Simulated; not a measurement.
## Charge state 0 of Hf_Mg in MgO (Fm-3m)

How does the lattice of MgO (Fm-3m) respond to Hf_Mg at charge 0, and which states lie at the filling edge? The model is a cell of 54 host atoms with 1 Mg taken out and 1 Hf put in.

Program: an electronic-structure code. Level of theory: plane-wave PAW DFT, r2SCAN; relaxation and single points of a defect supercell. Results are calculated unless marked as measured.

## Step 1: The starting structure

The cell holds 54 atoms: 26 Mg, 27 O and 1 Hf. Its edges and angles: a = 8.925 Å, b = 8.925 Å, c = 8.925 Å, α = 60.0°, β = 60.0°, γ = 60.0°. It derives from MgO (space group Fm-3m). Nearest the centre at fractional (0.667, 0.667, 0.333): Hf51 at 0.00 Å, O28 at 2.10 Å, O44 at 2.10 Å, O32 at 2.10 Å, O34 at 2.10 Å, O46 at 2.10 Å, O50 at 2.10 Å, Mg9 at 2.98 Å.

Structure file:

```xyz
54
Lattice="0.0000 6.3112 6.3112 6.3112 0.0000 6.3112 6.3112 6.3112 0.0000" Properties=species:S:1:pos:R:3 pbc="T T T"
Mg    0.0000    0.0000    0.0000
O     2.1037    2.1037    2.1037
Mg    2.1037    2.1037    0.0000
O     4.2075    4.2075    2.1037
Mg    4.2075    4.2075    0.0000
O     6.3112    6.3112    2.1037
Mg    2.1037    0.0000    2.1037
O     4.2075    2.1037    4.2075
Mg    4.2075    2.1037    2.1037
O     6.3112    4.2075    4.2075
Mg    6.3112    4.2075    2.1037
O     8.4150    6.3112    4.2075
Mg    4.2075    0.0000    4.2075
O     6.3112    2.1037    6.3112
Mg    6.3112    2.1037    4.2075
O     8.4150    4.2075    6.3112
Mg    8.4150    4.2075    4.2075
O    10.5187    6.3112    6.3112
Mg    0.0000    2.1037    2.1037
O     2.1037    4.2075    4.2075
Mg    2.1037    4.2075    2.1037
O     4.2075    6.3112    4.2075
Mg    4.2075    6.3112    2.1037
O     6.3112    8.4150    4.2075
Mg    2.1037    2.1037    4.2075
O     4.2075    4.2075    6.3112
Mg    4.2075    4.2075    4.2075
O     6.3112    6.3112    6.3112
Mg    6.3112    6.3112    4.2075
O     8.4150    8.4150    6.3112
Mg    4.2075    2.1037    6.3112
O     6.3112    4.2075    8.4150
Mg    6.3112    4.2075    6.3112
O     8.4150    6.3112    8.4150
Mg    8.4150    6.3112    6.3112
O    10.5187    8.4150    8.4150
Mg    0.0000    4.2075    4.2075
O     2.1037    6.3112    6.3112
Mg    2.1037    6.3112    4.2075
O     4.2075    8.4150    6.3112
Mg    4.2075    8.4150    4.2075
O     6.3112   10.5187    6.3112
Mg    2.1037    4.2075    6.3112
O     4.2075    6.3112    8.4150
Mg    4.2075    6.3112    6.3112
O     6.3112    8.4150    8.4150
Mg    6.3112    8.4150    6.3112
O     8.4150   10.5187    8.4150
Mg    4.2075    4.2075    8.4150
O     6.3112    6.3112   10.5187
Hf    6.3112    6.3112    8.4150
O     8.4150    8.4150   10.5187
Mg    8.4150    8.4150    8.4150
O    10.5187   10.5187   10.5187
```

The host's dielectric constants go in as inputs: 3.24 for the electrons alone, 10.37 with the ions, from a response run on this crystal (DFPT, PBEsol) at that run's own cell.

The cell's shortest repeat is 8.9 Å.

The run is spin-polarised, with the moment locked to 2 μB.

## Step 2: Relaxing the atoms, r2SCAN

Random displacements of about 0.05 Å break the site symmetry at the start, so that the relaxation can reach a distorted minimum if there is one. Forces are taken at one point at (¼, ¼, ¼). The moment is locked at 2 μB to get this spin state; other moments, where tried, are runs of their own.

Input file q0_M2.relax/input.yaml:

```yaml
crystal:
  lattice:
    - [0.0, 2.10374764, 2.10374764]
    - [2.10374764, 0.0, 2.10374764]
    - [2.10374764, 2.10374764, 0.0]
  atoms:
    - { symbol: Mg, position: [0.0, 0.0, 0.0] }
    - { symbol: O, position: [0.5, 0.5, 0.5] }
  supercell: [3, 3, 3]
  defects: [{ substitution: { at: 50, symbol: Hf } }]
basis:
  ecutwfc: 500
  xc_grid: 2
hamiltonian:
  xc: r2scan
  pseudopotentials: { kind: paw, paw: { folder: soft_1 } }
kpoints:
  mp_grid: { grid: [1, 1, 1], shift: [0.25, 0.25, 0.25] }
magnetization:
  spin_polarized: true
  initial_magnetization: 2
  spin_locking: { lock_magnetization: hard }
scf:
  occupations: { method: fixed }
  max_iter: 100
output:
  forces: true
  charged_corrections: { epsilon: 3.24, static_epsilon: 10.37 }
relax:
  f_tol: 0.02
  max_steps: 80
  random_displacement: { amplitude: 0.05, seed: 2336 }
checkpoint:
  write: "../q0_M2.relax.run"
  compress: false
  write_wavefunctions: true
  write_every: 100000
```

On the command line:

```
dft run input.yaml --threads 4 --pin off --max-ram 7536MiB --backend cpu --events-out ev --progress --plain --runs-dir out
```

Numbers of over 12 decimals in the logs are rounded to 6 here.

Output:

```text
[... repeated set-up lines and file paths are left out, and long positions are rounded to six places ...]
Warning: This run holds its total moment fixed (magnetization.spin_locking.lock_magnetization: hard) and mixes its density by anderson or broyden (scf.mixing.algorithm, typed or taken by auto). [...]
Engine: dft, x86_64-unknown-linux-gnu
Pseudopotentials: kind: paw
Pseudopotential: Mg, paw, valence charge 10, recommended cutoff 500 eV (meta_gga), soft_1/Mg.paw
Pseudopotential: O, paw, valence charge 6, recommended cutoff 500 eV (meta_gga), soft_1/O.paw
Pseudopotential: Hf, paw, valence charge 26, recommended cutoff 500 eV (meta_gga), soft_1/Hf.paw
Functional definition: r2SCAN
  parameter k0 = 0.174
  parameter k1 = 0.065
  parameter a1 = 4.9479
  exchange = r2scan_x(k0 = k0, k1 = k1, a1 = a1)
  correlation = r2scan_c
Crystal: 54 atoms, lattice volume = 502.776 Å³
Basis set: ecut = 500 eV, 12675 PW (Γ), exchange–correlation on 144×144×144 points (8 copies of the dense FFT grid, shifted against one another)
Bands: 279, of which v1, the nominal top of the filled ones, is band 224 counted from 1 (223 counted from 0)
Symmetry: 1 space group operations
k-points: 1
Non-local potential: Mg, projectors of the file, l = 0: 3, l = 1: 2, l = 2: 1
Non-local potential: O, projectors of the file, l = 0: 2, l = 1: 2, l = 2: 1
Non-local potential: Hf, projectors of the file, l = 0: 3, l = 1: 2, l = 2: 2, l = 3: 3
PAW form: soft (Blöchl's): semilocal exchange-correlation on the pseudo side does not see the compensation charge
PAW frozen core: Mg, regenerated for the run's functional (the file was generated under x = pbe(κ = 0.804, μ = 0.219515), c = pbe(β = 0.066725))
PAW frozen core: O, regenerated for the run's functional (the file was generated under x = pbe(κ = 0.804, μ = 0.219515), c = pbe(β = 0.066725))
PAW frozen core: Hf, regenerated for the run's functional (the file was generated under x = pbe(κ = 0.804, μ = 0.219515), c = pbe(β = 0.066725))
PAW one-centre angular grid: Mg, 302 points (default); XC on 224 Gauss nodes
PAW one-centre angular grid: O, 302 points (default); XC on 160 Gauss nodes
PAW one-centre angular grid: Hf, 974 points (default); XC on 224 Gauss nodes
Initial density: superposition of atomic densities (chi_scale 0.1, normalization cell, long waves kept (reshape's long-wave potential 0.26 eV rms))
Starting moments: Σ|m| = 2 μB on 54 of 54 sites
Initial wavefunctions: pseudopotential atomic-orbital guess
Functional: x = r2scan, c = r2scan; τ floored in thin density (d = 2e-4 eV/Å³)
SCF iter   1: F=—  HF=-81253.257490 eV  |F-HF|=—  |Δ(HF+E_count)|=         —  Δρ=5.05e-2 (↑5.05e-2 ↓4.66e-2)  dr2=5.34e1  dr2_τ=9.26e-1  dr2_m=7.20e-1  M=2.000 μB ∫|m|=2.113 μB  β_m=1.20  ethr=3.10e-3  ⟨swp⟩=5.0  Hψ=1602  notcnv=0  defer=104
preconditioner: auto → Resta (q_TF=auto, 2.676 Å⁻¹)  ε∞=3.1  [insulator: Δε(μ)=0.052 eV  Ē_g=17.421 eV  n_scr=168 (ndim 8)  ℏωp=25.2 eV  f_vac=0.000  ε∞_Penn≈3.1]
spin=Collinear: Resta preconditioning applied to the charge; magnetization (m = ρ↑ − ρ↓) channel mixes plain (no charge-response kernel on spin).
SCF iter   2: F=—  HF=-81252.156100 eV  |F-HF|=—  |Δ(HF+E_count)|=    1.10e0  Δρ=3.03e-2 (↑2.94e-2 ↓3.03e-2)  dr2=1.74e1  dr2_τ=1.54e-1  dr2_m=3.86e-2  M=2.000 μB ∫|m|=2.174 μB  β_m=1.20  ethr=3.10e-3  ⟨swp⟩=3.0  Hψ=1014  notcnv=0  defer=104  κ⁻¹=1.0e0(r=1)
SCF iter   3: F=—  HF=-81253.089789 eV  |F-HF|=—  |Δ(HF+E_count)|=   9.34e-1  Δρ=1.50e-2 (↑1.40e-2 ↓1.50e-2)  dr2=3.43e0  dr2_τ=5.25e-2  dr2_m=1.96e-2  M=2.000 μB ∫|m|=2.099 μB  β_m=1.20  ethr=3.10e-3  ⟨swp⟩=3.0  Hψ=1008  notcnv=0  defer=106  κ⁻¹=1.2e-1(r=2)
SCF iter   4: F=—  HF=-81254.979988 eV  |F-HF|=—  |Δ(HF+E_count)|=    1.89e0  Δρ=1.36e-2 (↑1.36e-2 ↓5.94e-3)  dr2=2.74e0  dr2_τ=3.87e-2  dr2_m=1.83e-1  M=2.000 μB ∫|m|=2.070 μB  β_m=1.20  ethr=7.66e-4  ⟨swp⟩=3.5  Hψ=937  notcnv=0  defer=106  κ⁻¹=3.4e-2(r=3)
SCF iter   5: F=—  HF=-81254.967081 eV  |F-HF|=—  |Δ(HF+E_count)|=   1.29e-2  Δρ=1.06e-2 (↑1.06e-2 ↓5.89e-3)  dr2=1.94e0  dr2_τ=2.15e-2  dr2_m=6.86e-2  M=2.000 μB ∫|m|=2.053 μB  β_m=1.20  ethr=6.11e-4  ⟨swp⟩=2.0  Hψ=722  notcnv=0  defer=105  κ⁻¹=9.2e-4(r=4)
SCF iter   6: F=—  HF=-81254.936028 eV  |F-HF|=—  |Δ(HF+E_count)|=   3.11e-2  Δρ=5.63e-3 (↑5.63e-3 ↓4.02e-3)  dr2=3.71e-1  dr2_τ=4.03e-3  dr2_m=1.57e-2  M=2.000 μB ∫|m|=2.047 μB  β_m=1.20  ethr=4.32e-4  ⟨swp⟩=3.0  Hψ=939  notcnv=0  defer=106  κ⁻¹=6.1e-4(r=5)
SCF iter   7: F=—  HF=-81255.118348 eV  |F-HF|=—  |Δ(HF+E_count)|=   1.82e-1  Δρ=5.84e-3 (↑5.84e-3 ↓1.84e-3)  dr2=4.42e-1  dr2_τ=8.46e-3  dr2_m=3.21e-2  M=2.000 μB ∫|m|=2.057 μB  β_m=1.20  ethr=8.28e-5  ⟨swp⟩=3.5  Hψ=1004  notcnv=0  defer=106  κ⁻¹=5.8e-4(r=6)
SCF iter   8: F=—  HF=-81255.113886 eV  |F-HF|=—  |Δ(HF+E_count)|=   4.46e-3  Δρ=4.89e-3 (↑4.89e-3 ↓1.89e-3)  dr2=3.14e-1  dr2_τ=5.29e-3  dr2_m=1.87e-2  M=2.000 μB ∫|m|=2.056 μB  β_m=1.20  ethr=8.28e-5  ⟨swp⟩=2.0  Hψ=465  notcnv=0  defer=106  κ⁻¹=4.8e-5(r=7)
SCF iter   9: F=—  HF=-81255.105097 eV  |F-HF|=—  |Δ(HF+E_count)|=   8.79e-3  Δρ=2.71e-3 (↑2.71e-3 ↓1.70e-3)  dr2=9.16e-2  dr2_τ=1.24e-3  dr2_m=3.48e-3  M=2.000 μB ∫|m|=2.055 μB  β_m=1.20  ethr=7.01e-5  ⟨swp⟩=2.5  Hψ=701  notcnv=0  defer=106  κ⁻¹=2.8e-5(r=8)
SCF iter  10: F=—  HF=-81255.108763 eV  |F-HF|=—  |Δ(HF+E_count)|=   3.67e-3  Δρ=1.38e-3 (↑1.38e-3 ↓1.04e-3)  dr2=2.30e-2  dr2_τ=3.06e-4  dr2_m=9.09e-4  M=2.000 μB ∫|m|=2.054 μB  β_m=1.20  ethr=2.04e-5  ⟨swp⟩=3.0  Hψ=1002  notcnv=0  defer=106  κ⁻¹=3.2e-5(r=8)
SCF iter  11: F=—  HF=-81255.112540 eV  |F-HF|=—  |Δ(HF+E_count)|=   3.78e-3  Δρ=1.23e-3 (↑1.23e-3 ↓6.18e-4)  dr2=2.13e-2  dr2_τ=3.68e-4  dr2_m=1.34e-3  M=2.000 μB ∫|m|=2.053 μB  β_m=1.20  ethr=5.13e-6  ⟨swp⟩=3.0  Hψ=862  notcnv=0  defer=106  κ⁻¹=4.1e-5(r=8)
SCF iter  12: F=—  HF=-81255.111539 eV  |F-HF|=—  |Δ(HF+E_count)|=   1.00e-3  Δρ=5.34e-4 (↑5.34e-4 ↓2.64e-4)  dr2=1.30e-3  dr2_τ=5.46e-5  dr2_m=3.53e-4  M=2.000 μB ∫|m|=2.054 μB  β_m=1.20  ethr=4.75e-6  ⟨swp⟩=3.0  Hψ=862  notcnv=0  defer=106  κ⁻¹=1.6e-4(r=8)
SCF iter  13: F=—  HF=-81255.113688 eV  |F-HF|=—  |Δ(HF+E_count)|=   2.15e-3  Δρ=5.15e-4 (↑5.15e-4 ↓1.68e-4)  dr2=2.14e-3  dr2_τ=4.57e-5  dr2_m=2.39e-4  M=2.000 μB ∫|m|=2.054 μB  β_m=1.20  ethr=2.91e-7  ⟨swp⟩=2.5  Hψ=980  notcnv=0  defer=106  κ⁻¹=1.2e-4(r=8)
SCF iter  14: F=—  HF=-81255.113864 eV  |F-HF|=—  |Δ(HF+E_count)|=   1.76e-4  Δρ=3.63e-4 (↑3.63e-4 ↓1.73e-4)  dr2=6.75e-4  dr2_τ=1.42e-5  dr2_m=7.85e-5  M=2.000 μB ∫|m|=2.054 μB  β_m=1.20  ethr=2.91e-7  ⟨swp⟩=2.0  Hψ=859  notcnv=0  defer=106  κ⁻¹=2.4e-5(r=8)
[...]
SCF iter   4: F=—  HF=-81256.349344 eV  |F-HF|=—  |Δ(HF+E_count)|=   1.23e-3  Δρ=1.98e-4 (↑1.98e-4 ↓1.96e-4)  dr2=7.37e-4  dr2_τ=1.03e-5  dr2_m=9.35e-6  M=2.000 μB ∫|m|=2.068 μB  β_m=1.20  ethr=9.01e-7  ⟨swp⟩=2.0  Hψ=908  notcnv=0  defer=106  κ⁻¹=1.4e-3(r=3)
SCF iter   5: F=—  HF=-81256.349396 eV  |F-HF|=—  |Δ(HF+E_count)|=   5.22e-5  Δρ=1.32e-4 (↑1.25e-4 ↓1.32e-4)  dr2=2.78e-4  dr2_τ=4.37e-6  dr2_m=2.26e-6  M=2.000 μB ∫|m|=2.068 μB  β_m=1.20  ethr=1.64e-7  ⟨swp⟩=2.0  Hψ=836  notcnv=0  defer=104  κ⁻¹=8.4e-4(r=4)
SCF iter   6: F=—  HF=-81256.349503 eV  |F-HF|=—  |Δ(HF+E_count)|=   1.07e-4  Δρ=4.51e-5 (↑4.51e-5 ↓4.21e-5)  dr2=2.40e-5  dr2_τ=6.19e-7  dr2_m=1.97e-6  M=2.000 μB ∫|m|=2.068 μB  β_m=1.20  ethr=6.20e-8  ⟨swp⟩=2.0  Hψ=878  notcnv=0  defer=102  κ⁻¹=1.7e-4(r=5)
SCF iter   7: F=—  HF=-81256.350087 eV  |F-HF|=—  |Δ(HF+E_count)|=   5.84e-4  Δρ=3.30e-5 (↑3.30e-5 ↓2.88e-5)  dr2=1.03e-5  dr2_τ=2.09e-7  dr2_m=1.27e-7  M=2.000 μB ∫|m|=2.068 μB  β_m=1.20  ethr=5.36e-9  ⟨swp⟩=2.0  Hψ=861  notcnv=0  defer=102  κ⁻¹=3.3e-5(r=6)
SCF iter   8: F=—  HF=-81256.350090 eV  |F-HF|=—  |Δ(HF+E_count)|=   2.91e-6  Δρ=1.63e-5 (↑1.55e-5 ↓1.63e-5)  dr2=2.55e-6  dr2_τ=5.23e-8  dr2_m=3.72e-8  M=2.000 μB ∫|m|=2.068 μB  β_m=1.20  ethr=2.30e-9  ⟨swp⟩=2.0  Hψ=848  notcnv=0  defer=102  κ⁻¹=1.0e-5(r=7)
SCF iter   9: F=—  HF=-81256.350091 eV  |F-HF|=—  |Δ(HF+E_count)|=   7.60e-7  Δρ=8.22e-6 (↑7.25e-6 ↓8.22e-6)  dr2=7.56e-7  dr2_τ=9.68e-9  dr2_m=6.61e-9  M=2.000 μB ∫|m|=2.068 μB  β_m=1.20  ethr=5.70e-10  ⟨swp⟩=2.0  Hψ=852  notcnv=0  defer=102  κ⁻¹=2.9e-6(r=8)
SCF iter  10: F=—  HF=-81256.350091 eV  |F-HF|=—  |Δ(HF+E_count)|=   3.07e-7  Δρ=2.80e-6 (↑2.80e-6 ↓2.74e-6)  dr2=7.59e-8  dr2_τ=2.39e-9  dr2_m=6.34e-9  M=2.000 μB ∫|m|=2.068 μB  β_m=1.20  ethr=2.23e-11  ⟨swp⟩=2.5  Hψ=1970  notcnv=0  κ⁻¹=1.4e-5(r=8)
SCF iter  11: F=—  HF=-81256.350091 eV  |F-HF|=—  |Δ(HF+E_count)|=   6.90e-8  Δρ=2.33e-6 (↑2.33e-6 ↓1.74e-6)  dr2=3.93e-8  dr2_τ=8.46e-10  dr2_m=1.78e-9  M=2.000 μB ∫|m|=2.068 μB  β_m=1.20  ethr=1.69e-11  ⟨swp⟩=4.0  Hψ=1543  notcnv=0  κ⁻¹=4.0e-6(r=8)
SCF iter  12: F=-81256.350091 eV  HF=-81256.350091 eV  |F-HF|=2.17e-9  |Δ(HF+E_count)|=   9.11e-9  Δρ=1.52e-6 (↑1.52e-6 ↓1.23e-6)  dr2=2.04e-8  dr2_τ=2.98e-10  dr2_m=3.26e-10  M=2.000 μB ∫|m|=2.068 μB  ethr=8.77e-12  ⟨swp⟩=3.5  Hψ=1372  notcnv=0
SCF 9 converged in 12 iterations: F = -81256.350091 eV  dr2 = 2.04e-8
relax step   9: F+E_penalty+E_count = -81256.35009097 eV  Δ(F+E_penalty+E_count) = -6.963e-4 eV  max|allowed force component| = 1.515e-2 eV/Å  Δτ_max = 0.0045 Å  (12 SCF iters, accepted)
NSCF: frozen V_eff on 1 k-points
the band table was solved once a step of the walk had ended and its energy, with any forces and stress, was formed, with the checks that follow a solve (2303 applications of the Hamiltonian). They found nothing against the state; [...]
iter 1 solved again at ethr=4.58e-12 eV; its pass at ethr=3.10e-3 eV (dr2=2.05e-8 eV) is discarded
SCF iter   1: F=—  HF=-81256.350091 eV  |F-HF|=—  |Δ(HF+E_count)|=         —  Δρ=1.52e-6 (↑1.52e-6 ↓1.23e-6)  dr2=2.04e-8  dr2_τ=2.98e-10  dr2_m=3.26e-10  M=2.000 μB ∫|m|=2.068 μB  β_m=1.20  ethr=4.58e-12  ⟨swp⟩=1.0  Hψ=1550  notcnv=0
SCF iter   2: F=-81256.350091 eV  HF=-81256.350091 eV  |F-HF|=8.15e-10  |Δ(HF+E_count)|=   2.74e-9  Δρ=1.16e-6 (↑1.16e-6 ↓1.00e-6)  dr2=1.36e-8  dr2_τ=1.52e-10  dr2_m=6.43e-11  M=2.000 μB ∫|m|=2.068 μB  ethr=4.55e-12  ⟨swp⟩=3.0  Hψ=1054  notcnv=0
SCF 10 converged in 2 iterations: F = -81256.350091 eV  dr2 = 1.36e-8
NSCF: frozen V_eff on 1 k-points
the band table was solved once a step of the walk had ended and its energy, with any forces and stress, was formed, with the checks that follow a solve (1617 applications of the Hamiltonian). They found nothing against the state; [...]
SCF converged after 2 iterations
Stability not checked: this state was not tested for a lower state beside it, because the mixer in use, unlike msr1, does not test its closes by its own steps (another_mixer; see scf.mixing.algorithm and scf.lower_state_search)
Magnetization: 2.0000 μB (225.0000 up, 223.0000 down)
Absolute magnetization: 2.0844 μB (∫|ρ↑−ρ↓|, with the PAW one-centre terms)
Spin contamination: 0.0053 ħ² per cell (⟨S²⟩ above its minimum at these occupations)
Per-site moments (μB) at R_I (Å): [(0.000703853, 0.831794), (0.0011733, 0.859239), (0.000795022, 0.864004), [... 51 left out ...]
Free energy (F): -81256.350091 eV
Harris-Foulkes:  -81256.350091 eV  (|F-HF|=8.15e-10)
Internal energy: -81256.350091 eV  (E = F + TS)
E sigma→0 (E₀):  -81256.350091 eV
Fermi energy:    13.648841 (↑ 13.648841, ↓ 8.197937) eV
--- Per-component energies (eV) ---
  E_band       = -8064.006859
  E_kinetic    = 6960.498115
  E_local      = -51398.381783  (includes V_loc(G=0)·N_el)
  E_nonlocal   = 6523.456201
  E_hartree    = 18237.302065
  E_xc         = -2895.564110
  E_vxc        = -4088.549473  (∫ρ·V_xc dr)
  E_paw        = -20087.242951  (= ΣΔE_a)
  E_vpaw       = -2792.516235  (= ΣTr[D̂ρ^β])
  E_aug_tail   = 0.007621  (compensation charges beyond the density's cutoff)
  E_vtau       = 256.872690  (kinetic-family band-sum trace: ∫τ·v_τ [+ j·A + Jᵃ·Aᵃ] dr)
  E_ewald      = -38595.202983
  E_core_change = -1.222266  (= ΣΔE_core)
  E_smearing   = -0.000000  (= −TS)
  E_closure    = 0.000000  (closes the sum)
  Σ components = -81256.350091   (vs F -81256.350091, Δ=0.00e0)
--- Forces (eV/Å), atoms counted from 1 ---
  atom   1  Mg     0.00021526     0.00006021    -0.00399451
  atom   2  O     -0.00346349    -0.00275517    -0.00220396
  [... 25 atoms left out ...]
  atom  28  O      0.00871784     0.00134359     0.01502142
  [... 3 atoms left out ...]
  atom  32  O     -0.00507978    -0.00894513    -0.00160049
  [... 1 atom left out ...]
  atom  34  O     -0.00078408    -0.00166665    -0.00930675
  atom  35  Mg     0.00730736     0.00172981    -0.00595546
  [... 8 atoms left out ...]
  atom  44  O     -0.00200847    -0.00231121     0.01181099
  [... 1 atom left out ...]
  atom  46  O      0.00246035     0.00982802    -0.00401237
  atom  47  Mg    -0.00127754     0.00969739    -0.00377007
  [... 2 atoms left out ...]
  atom  50  O     -0.00495869    -0.00084040    -0.01393095
  atom  51  Hf    -0.00091823    -0.00105043     0.00476562
  [... 1 atom left out ...]
  atom  53  Mg    -0.00382577     0.00060913    -0.00190301
  [... 1 atom left out ...]
  max |Σ_I F_I| component: 2.11e-2 eV/Å
--- Band table (eV) ---
  k-point 0 ↑: bands = ["-66.8324", "-66.8312", "-66.7370", "-66.7351", [... 271 left out ...] "21.7803", "21.8827", "21.9305", "21.9557"]
  k-point 0 ↓: bands = ["-66.8294", "-66.8282", "-66.7362", "-66.7343", [... 271 left out ...] "21.8667", "21.9216", "21.9892", "22.0120"]
--- Relaxed structure (9 steps of the walk, 6 accepted, 0 SCFs on fresh bases) ---
  F+E_penalty+E_count = -81256.35009097 eV   max|allowed force component| = 1.515e-2 eV/Å
  atoms:
    - { symbol: Mg, position: [0.000331, 0.002341, -0.002529] }
    - { symbol: O, position: [0.166165, 0.167005, 0.166239] }
    [... 25 atoms left out ...]
    - { symbol: O, position: [0.498595, 0.484063, 0.515930] }
    [... 3 atoms left out ...]
    - { symbol: O, position: [0.499002, 0.849396, 0.150865] }
    [... 1 atom left out ...]
    - { symbol: O, position: [0.492791, 0.840548, 0.506648] }
    - { symbol: Mg, position: [0.330007, 0.666349, 0.669295] }
    [... 8 atoms left out ...]
    - { symbol: O, position: [0.839987, 0.493065, 0.159477] }
    [... 1 atom left out ...]
    - { symbol: O, position: [0.833754, 0.484541, 0.514907] }
    - { symbol: Mg, position: [0.666273, 0.326629, 0.673180] }
    [... 2 atoms left out ...]
    - { symbol: O, position: [0.834190, 0.849255, 0.150310] }
    - { symbol: Hf, position: [0.666161, 0.666817, 0.333043] }
    [... 1 atom left out ...]
    - { symbol: Mg, position: [0.666756, 0.666485, 0.669539] }
    [... 1 atom left out ...]
```

It took 6.1 min on 4 threads of Intel Xeon Platinum 8175M at 2.50GHz (Skylake/Cascade Lake), shared host; peak memory 2.6 GiB.

The steps of the relaxation:

| step | energy less that of the first step (eV) | largest force component (eV/Å) |
| --- | --- | --- |
| 1 | 0.0000 | 1.9461 |
| 2 | -0.8182 | 0.9120 |
| 3 | -1.1283 | 0.3940 |
| 4 | -0.9408 | 1.0973 |
| 5 | -1.2309 | 0.0833 |
| 6 | -1.1720 | 0.4026 |
| 7 | -1.2350 | 0.0383 |
| 8 | -1.1960 | 0.3213 |
| 9 | -1.2357 | 0.0152 |

Relaxation steps 4, 6, 8 were tried and not accepted.

The atoms that moved most (Å, from the sites as typed, ahead of the random displacement, the mean shift of all atoms taken out):

| atom | dx | dy | dz | length |
| --- | --- | --- | --- | --- |
| O28 | 0.001 | 0.096 | -0.108 | 0.145 |
| O50 | -0.002 | -0.094 | 0.107 | 0.142 |
| O32 | 0.003 | -0.102 | 0.096 | 0.140 |
| O46 | -0.002 | 0.101 | -0.094 | 0.138 |
| O34 | 0.089 | 0.000 | 0.001 | 0.089 |
| O44 | -0.088 | 0.001 | -0.001 | 0.088 |
| Mg47 | 0.000 | 0.043 | -0.044 | 0.061 |
| Mg37 | 0.000 | -0.042 | 0.044 | 0.061 |

The largest force component ends at 0.0152 eV/Å, within the tolerance of 0.02 eV/Å. The energy fell by 1.24 eV, counted from the randomly displaced start.

Neighbours of Hf51 at the end:

| atom | distance (Å) |
| --- | --- |
| O44 | 2.192 |
| O34 | 2.192 |
| O32 | 2.207 |
| O46 | 2.207 |
| O28 | 2.213 |
| O50 | 2.214 |
| Mg33 | 2.956 |
| Mg15 | 2.960 |
| Mg35 | 3.001 |
| Mg45 | 3.001 |
| Mg39 | 3.003 |
| Mg13 | 3.003 |
| Mg21 | 3.003 |
| Mg49 | 3.003 |
| Mg53 | 3.005 |
| Mg9 | 3.005 |

(Continued in part 2 of 2.)

[Logs are printed without paths, hosts, clocks, repeated set-up lines and the standing remarks that a program may print on its own settings, such as how far it seeks lower states.]

[Hosts, paths, dates, database ids (printed as entryN), source tags and the programs' standing remarks are cut or masked in the printed files.]

[A defect's name tells the site on which it was built; relaxed atoms can leave that site.]

[For some hosts the program warned that the k-mesh of the response run may be too coarse for force constants and the static dielectric constant; such warnings are not shown here.]
